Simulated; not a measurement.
**hypothetical CaCoS3: which magnetic order is lowest**

Does hypothetical CaCoS3 prefer parallel or opposed moments?

Program: an electronic-structure code. Level of theory: PBEsol with U = 3.5 eV on Co d; plane-wave spin-polarised DFT, collinear, default PAW files, relaxation of atoms and cell. Results are calculated unless marked as measured.

### 1. Starting point

It takes space group Pm-3m (No. 221, cubic). Conventional cell: a = 3.858 Å, b = 3.858 Å, c = 3.858 Å, α = 90.00°, β = 90.00°, γ = 90.00°. Nearest to Ca lie 12 S at 2.73 Å. Nearest to Co lie 6 S at 1.93 Å. Nearest to S lie 2 Co at 1.93 Å and 4 Ca at 2.73 Å. invented: SrFeO3 (Pm-3m) with S for O, Ca for Sr, Co for Fe. Farther neighbours and most contacts between anions are not listed.

### 2. Coarse relaxation

Cell and atoms are relaxed together, until forces and stress fall under their thresholds.

The input, input.yaml:

```yaml
crystal:
  lattice:
    - [3.857818, 0.0, 0.0]
    - [0.0, 3.857818, 0.0]
    - [0.0, 0.0, 3.857818]
  atoms:
    - { symbol: Ca, position: [0.0, 0.0, 0.0] }
    - { symbol: Co, position: [0.5, 0.5, 0.5], spin: 3.0 }
    - { symbol: S, position: [0.0, 0.5, 0.5] }
    - { symbol: S, position: [0.5, 0.0, 0.5] }
    - { symbol: S, position: [0.5, 0.5, 0.0] }
magnetization:
  spin_polarized: true
kpoints:
  mp_grid: { grid: [6, 6, 6] }
hamiltonian:
  xc: pbesol
  hubbard: { sites: [{ species: Co, l: d, u_eff: 3.5 }] }
scf:
  occupations: { method: fermi_dirac, width: 0.05 }
  lower_state_search: "off"
relax:
  adjacent_minimum: "off"
  f_tol: 0.05
  max_steps: 40
  cell: { stress_tol: 0.5 }
```

On the command line:

```console
$ dft run input.yaml --threads 2 --pin off --max-ram 5120MiB --backend cpu --events-out ev --progress --plain --runs-dir out
```

Numbers of over 12 decimals in the logs are rounded to 6 here.

What it wrote:

```text
Ca: projections on atomic orbitals take those of the free atom [Ne] 3s2 3p6 4s2, of charge +0.00 (hamiltonian.pseudopotentials.projection_atoms); the dataset's partial waves leave at most 2.9e-7 of an orbital's norm unspanned inside its sphere
Co: projections on atomic orbitals take those of the free atom [Ne] 3s2 3p6 3d7 4s2, of charge +0.00 (hamiltonian.pseudopotentials.projection_atoms); the dataset's partial waves leave at most 1.4e-6 of an orbital's norm unspanned inside its sphere
S: projections on atomic orbitals take those of the free atom [Ne] 3s2 3p4, of charge +0.00 (hamiltonian.pseudopotentials.projection_atoms); the dataset's partial waves leave at most 1.6e-7 of an orbital's norm unspanned inside its sphere
Engine: dft, aarch64-unknown-linux-gnu
Pseudopotentials: kind: paw
Pseudopotential: Ca, paw, valence charge 10, recommended cutoff 420 eV (normal), Ca.paw
Pseudopotential: Co, paw, valence charge 17, recommended cutoff 420 eV (normal), Co.paw
Pseudopotential: S, paw, valence charge 6, recommended cutoff 420 eV (normal), S.paw
Functional definition: PBEsol
  exchange = pbesol_x
  correlation = pbesol_c
Crystal: 5 atoms, lattice volume = 57.415 Å³
Basis set: ecut = 420 eV, 1141 PW (Γ), exchange–correlation on 54×54×54 points (8 copies of the dense FFT grid, shifted against one another)
Bands: 29, of which v1, the nominal top of the filled ones, is band 23 counted from 1 (22 counted from 0)
Symmetry: 48 space group operations
Space group: Pm-3m (ITA 221), of the structure as read, at distance tolerance 3.9e-5 Å
Magnetic group: BNS 221.92 (UNI 1594), of the structure as read, at distance tolerance 3.9e-5 Å
k-points: 20 of 216
Non-local potential: Ca, projectors of the file, l = 0: 3, l = 1: 2, l = 2: 2
Non-local potential: Co, projectors of the file, l = 0: 3, l = 1: 2, l = 2: 3, l = 3: 1
Non-local potential: S, projectors of the file, l = 0: 2, l = 1: 2, l = 2: 2
PAW form: soft (Blöchl's): semilocal exchange-correlation on the pseudo side does not see the compensation charge
PAW frozen core: Ca, regenerated for the run's functional, and the local potential with it (the file was generated under x = pbe(κ = 0.804, μ = 0.219515), c = pbe(β = 0.066725))
PAW frozen core: Co, regenerated for the run's functional, and the local potential with it (the file was generated under x = pbe(κ = 0.804, μ = 0.219515), c = pbe(β = 0.066725))
PAW frozen core: S, regenerated for the run's functional, and the local potential with it (the file was generated under x = pbe(κ = 0.804, μ = 0.219515), c = pbe(β = 0.066725))
PAW one-centre angular grid: Ca, 110 points (default); XC on 64 Gauss nodes
PAW one-centre angular grid: Co, 590 points (default); XC on 64 Gauss nodes
PAW one-centre angular grid: S, 110 points (default); XC on 64 Gauss nodes
Initial density: superposition of atomic densities (chi_scale 0.1, normalization cell, long waves kept (reshape's long-wave potential 0.00 eV rms))
Starting moments: Σ|m| = 3 μB on 1 of 5 sites
Initial wavefunctions: pseudopotential atomic-orbital guess
Functional: x = pbesol(κ = 0.804, μ = 0.123457), c = pbesol(β = 0.046)
SCF iter   1: F=—  HF=-9534.722868 eV  |F-HF|=—  |Δ(HF+E_count)|=         —  Δρ=1.29e-1 (↑7.69e-2 ↓1.29e-1)  dr2=4.47e0  dr2_m=5.03e0  M=1.133 μB ∫|m|=1.452 μB  β_m=0.30  ethr=3.10e-3  ⟨swp⟩=8.4  Hψ=6158  notcnv=0
preconditioner: auto → Kerker (q_TF=auto, 2.620 Å⁻¹)  [metal: Δε(μ)=0.040 eV  Ē_g=12.506 eV  σ=0.050 eV  W_gap=0.19  n_scr=18 (ndim 8)  ℏωp=29.0 eV  f_vac=0.000  D(μ)=3.71/eV (n_scr^D=32)]
spin=Collinear: Kerker preconditioning applied to the charge; magnetization (m = ρ↑ − ρ↓) channel mixes plain (no charge-response kernel on spin).
[...]
relax step   4: F+E_penalty+E_count = -9542.11319360 eV  Δ(F+E_penalty+E_count) = -5.029e-1 eV  max|allowed force component| = 2.419e-28 eV/Å  Δτ_max = 0.0000 Å  P = +3.386 GPa  Ω = 83.825 Å³  energy of the carried Pulay correction = -8.205e-3 eV  (10 SCF iters, dr2 threshold 5.00e-7 eV, accepted)
[...]
relax step   6: F+E_penalty+E_count = -9542.36480939 eV  Δ(F+E_penalty+E_count) = -2.302e-1 eV  max|allowed force component| = 2.036e-29 eV/Å  Δτ_max = 0.0000 Å  P = +4.594 GPa  Ω = 85.762 Å³  stress off target by 4.59e0 GPa  SCF on the basis re-selected at this cell (its energy is not comparable with the rows above)  (9 SCF iters)
[...]
relax step   8: F+E_penalty+E_count = -9542.42504142 eV  Δ(F+E_penalty+E_count) = -5.277e-3 eV  max|allowed force component| = 1.010e-29 eV/Å  Δτ_max = 0.0000 Å  P = +0.046 GPa  Ω = 90.193 Å³  energy of the carried Pulay correction = -1.080e-3 eV  (8 SCF iters, dr2 threshold 5.00e-7 eV, accepted)
[...]
relax step   9: F+E_penalty+E_count = -9542.42595882 eV  Δ(F+E_penalty+E_count) = -9.174e-4 eV  max|allowed force component| = 3.731e-29 eV/Å  Δτ_max = 0.0000 Å  P = +0.037 GPa  Ω = 90.193 Å³  stress off target by 3.70e-2 GPa  SCF on the basis re-selected at this cell (its energy is not comparable with the rows above)  (7 SCF iters)
basis re-selected at this cell: Δ(F+E_penalty+E_count) = -9.174e-4 eV, ΔP = -0.009 GPa vs the last step (what re-selecting the basis moved, of the pressure what is left beyond the Pulay correction that the steps carried, after the strain that the cell walked since its last selection, with what the two solves' SCF thresholds leave and, on support functions, any second-order correction that the steps lacked; it is no m [...]
SCF converged after 7 iterations
Magnetization: 0.4887 μB (22.7443 up, 22.2557 down)
Absolute magnetization: 1.3205 μB (∫|ρ↑−ρ↓|, with the PAW one-centre terms)
Spin contamination: 0.3120 ħ² per cell (⟨S²⟩ above its minimum at these occupations)
Per-site moments (μB) at R_I (Å): [(-0.00179435, 1.308078), (0.886052, 0.924951), (-0.094559, 0.924951), (-0.094559, 0.924951), (-0.094559, 0.924951)]
Free energy (F): -9542.425959 eV
Harris-Foulkes:  -9542.425959 eV  (|F-HF|=6.80e-10)
Internal energy: -9542.387359 eV  (E = F + TS)
E sigma→0 (E₀):  -9542.406659 eV
Entropy (-TS):   -0.038600 eV (-7.720 meV/atom)
Fermi energy:    8.480430 eV
--- Per-component energies (eV) ---
  E_band       = -490.924215
  E_kinetic    = 1051.880763
  E_local      = -5501.707508  (includes V_loc(G=0)·N_el)
  E_nonlocal   = 615.326756
  E_hartree    = 2282.204833
  E_xc         = -581.408688
  E_vxc        = -636.284549  (∫ρ·V_xc dr)
  E_hubbard    = 1.765049  (on-site DFT+U / exact-exchange correction)
  E_vhub       = -10.208592  (the Hubbard potential's part of the band-sum identity)
  E_paw        = -4076.359292  (= ΣΔE_a)
  E_vpaw       = -574.343224  (= ΣTr[D̂ρ^β])
  E_aug_tail   = 0.000060  (compensation charges beyond the density's cutoff)
  E_ewald      = -3334.582394
  E_core_change = 0.493061  (= ΣΔE_core)
  E_smearing   = -0.038600  (= −TS)
  E_closure    = 0.000000  (closes the sum)
  Σ components = -9542.425959   (vs F -9542.425959, Δ=0.00e0)
--- Forces (eV/Å), atoms counted from 1 ---
  atom   1  Ca     0.00000000     0.00000000     0.00000000
  atom   2  Co    -0.00000000     0.00000000    -0.00000000
  atom   3  S      0.00000000     0.00000000    -0.00000000
  atom   4  S     -0.00000000     0.00000000     0.00000000
  atom   5  S     -0.00000000    -0.00000000    -0.00000000
  max |Σ_I F_I| component: 4.48e-29 eV/Å
--- Stress (GPa, compression-positive) ---
        0.036964       0.000000      -0.000000
        0.000000       0.036964       0.000000
       -0.000000       0.000000       0.036964
  P = ⅓ Tr σ = 0.0370 GPa (0.370 kbar)
Occupation matrices written to <dir>
--- Relaxed structure (7 steps of the walk, 7 accepted, 2 SCFs on fresh bases) ---
  F+E_penalty+E_count = -9542.42595882 eV   max|allowed force component| = 3.731e-29 eV/Å   (the final SCF, on the basis selected at the relaxed cell)
  cell:  # Å, volume = 90.1933 Å³
    - [4.484611, 0, 0]
    - [0, 4.484611, 0]
    - [0, 0, 4.484611]
  atoms:
    - { symbol: Ca, position: [0, 0, 0] }
    - { symbol: Co, position: [0.5, 0.5, 0.5] }
    - { symbol: S, position: [0, 0.5, 0.5] }
    - { symbol: S, position: [0.5, 0, 0.5] }
    - { symbol: S, position: [0.5, 0.5, 0] }
```

Run time: 24 s. Hardware: 2 threads of Arm Neoverse V2, shared host; peak memory 0.46 GiB; 46 s of CPU time.

Step by step:

```tsv
step	energy less that of the first step (eV)	largest force component (eV/Å)	pressure (GPa)	volume (Å³)
1	0.0000	0.0000	97.66	57.41
2	-3.8874	0.0000	48.63	66.23
3	-5.8782	0.0000	18.52	76.14
4	-6.3812	0.0000	3.39	83.83
5	-6.4026	0.0000	0.28	85.76
6*	-6.6328	0.0000	4.59	85.76
7	-6.6877	0.0000	1.31	88.83
8	-6.6930	0.0000	0.05	90.19
9*	-6.6939	0.0000	0.04	90.19
```

Relaxation steps marked * repeat the geometry before them on a plane-wave basis chosen anew for their cell, so energy and pressure can jump there.

Forces are held to the 48 operations that the run works with; a distortion that breaks them can't arise in this run.

```tsv
cell as run	before	after	change
a (Å)	3.858	4.485	+16.2 %
b (Å)	3.858	4.485	+16.2 %
c (Å)	3.858	4.485	+16.2 %
volume (Å³/atom)	11.48	18.04	+57.1 %
```

Final coordinates:

```cif
data_structure
_symmetry_space_group_name_H-M 'P 1'
_symmetry_Int_Tables_number 1
_cell_length_a 4.4846
_cell_length_b 4.4846
_cell_length_c 4.4846
_cell_angle_alpha 90.000
_cell_angle_beta 90.000
_cell_angle_gamma 90.000
_cell_volume 90.19
loop_
_atom_site_label
_atom_site_type_symbol
_atom_site_fract_x
_atom_site_fract_y
_atom_site_fract_z
_atom_site_occupancy
Ca1 Ca 0.00000 0.00000 0.00000 1
Co2 Co 0.50000 0.50000 0.50000 1
S3 S 0.00000 0.50000 0.50000 1
S4 S 0.50000 0.00000 0.50000 1
S5 S 0.50000 0.50000 0.00000 1
```

The relaxation ends with a pressure of 0.04 GPa.

### 3. Relaxation

This relaxation starts from the cell in which the run before ended, with a plane-wave basis chosen for that cell.

input.yaml, the sections that differ from step 2:

```yaml
crystal:
  lattice:
    - [4.48461127, 0.0, 0.0]
    - [0.0, 4.48461127, 0.0]
    - [0.0, 0.0, 4.48461127]
  atoms:
    - { symbol: Ca, position: [0.0, 0.0, 0.0] }
    - { symbol: Co, position: [0.5, 0.5, 0.5], spin: 3.0 }
    - { symbol: S, position: [0.0, 0.5, 0.5] }
    - { symbol: S, position: [0.5, 0.0, 0.5] }
    - { symbol: S, position: [0.5, 0.5, 0.0] }
relax:
  adjacent_minimum: "off"
  f_tol: 0.01
  max_steps: 60
  cell: {}
# magnetization, kpoints, hamiltonian, scf: as in step 2
```

What it wrote:

```text
[...]
Crystal: 5 atoms, lattice volume = 90.193 Å³
Basis set: ecut = 420 eV, 1791 PW (Γ), exchange–correlation on 60×60×60 points (8 copies of the dense FFT grid, shifted against one another)
Bands: 29, of which v1, the nominal top of the filled ones, is band 23 counted from 1 (22 counted from 0)
Symmetry: 48 space group operations
[...]
k-points: 20 of 216
[...]
Starting moments: Σ|m| = 3 μB on 1 of 5 sites
[...]
SCF iter   1: F=—  HF=-9542.340018 eV  |F-HF|=—  |Δ(HF+E_count)|=         —  Δρ=4.40e-2 (↑3.26e-2 ↓4.40e-2)  dr2=3.25e0  dr2_m=8.11e-1  M=2.347 μB ∫|m|=2.465 μB  β_m=0.30  ethr=3.10e-3  ⟨swp⟩=9.8  Hψ=5972  notcnv=0
[...]
SCF iter  17: F=-9542.425959 eV  HF=-9542.425959 eV  |F-HF|=1.17e-8  |Δ(HF+E_count)|=   3.27e-8  Δρ=3.63e-6 (↑3.63e-6 ↓2.63e-6)  dr2=1.61e-8  dr2_m=3.50e-9  M=0.488 μB ∫|m|=1.322 μB  ethr=1.69e-10  ⟨swp⟩=2.1  Hψ=3534  notcnv=0
SCF 1 converged in 17 iterations: F = -9542.425959 eV  dr2 = 1.61e-8
[...]
relax step   1: F+E_penalty+E_count = -9542.42595880 eV  Δ(F+E_penalty+E_count) = +0.000e0 eV  max|allowed force component| = 1.410e-28 eV/Å  Δτ_max = 0.0000 Å  P = +0.037 GPa  Ω = 90.193 Å³  (17 SCF iters, dr2 threshold 1.00e-7 eV, accepted)
[...]
SCF 2 converged in 7 iterations: F = -9542.425959 eV  dr2 = 2.76e-11
relax step   2: F+E_penalty+E_count = -9542.42595882 eV  Δ(F+E_penalty+E_count) = -2.009e-8 eV  max|allowed force component| = 2.758e-29 eV/Å  Δτ_max = 0.0000 Å  P = +0.037 GPa  Ω = 90.193 Å³  stress off target by 3.70e-2 GPa  SCF on the basis re-selected at this cell (its energy is not comparable with the rows above)  (7 SCF iters)
[...]
SCF converged after 7 iterations
Magnetization: 0.4886 μB (22.7443 up, 22.2557 down)
Absolute magnetization: 1.3206 μB (∫|ρ↑−ρ↓|, with the PAW one-centre terms)
[...]
Per-site moments (μB) at R_I (Å): [(-0.00179417, 1.308078), (0.886055, 0.924951), (-0.094569, 0.924951), (-0.094569, 0.924951), (-0.094569, 0.924951)]
Free energy (F): -9542.425959 eV
[...]
Internal energy: -9542.387360 eV  (E = F + TS)
E sigma→0 (E₀):  -9542.406659 eV
Entropy (-TS):   -0.038599 eV (-7.720 meV/atom)
Fermi energy:    8.480423 eV
[...]
--- Stress (GPa, compression-positive) ---
        0.036999       0.000000       0.000000
        0.000000       0.036999      -0.000000
        0.000000      -0.000000       0.036999
  P = ⅓ Tr σ = 0.0370 GPa (0.370 kbar)
Occupation matrices written to <dir>
--- Relaxed structure (1 steps of the walk, 1 accepted, 1 SCFs on fresh bases) ---
[...]
cell:  # Å, volume = 90.1933 Å³
    - [4.48461127, 0.0, 0.0]
    - [0.0, 4.48461127, 0.0]
    - [0.0, 0.0, 4.48461127]
  atoms:
    - { symbol: Ca, position: [0.0, 0.0, 0.0] }
    - { symbol: Co, position: [0.5, 0.5, 0.5] }
    - { symbol: S, position: [0.0, 0.5, 0.5] }
    - { symbol: S, position: [0.5, 0.0, 0.5] }
    - { symbol: S, position: [0.5, 0.5, 0.0] }
```

Run time: 7.9 s. Hardware: 2 threads; peak memory 0.46 GiB; 15 s of CPU time.

Little changed from the start: no atom moved by 0.005 Å and no cell edge by 0.1 %.

(Part 1 of 3 ends here.)

[Logs and program files are shortened in this print: banners, set-up blocks, solver, clock and traceback lines can be left out without a mark of their own.]

[Logs are printed without paths, hosts, clocks, repeated set-up lines and the standing remarks that a program may print on its own settings, such as how far it seeks lower states.]

[Hosts, paths, dates, database ids (printed as entryN), source tags and the programs' standing remarks are cut or masked in the printed files.]

[Where a cell is said to come from a database of computed structures, the database is the Materials Project.]
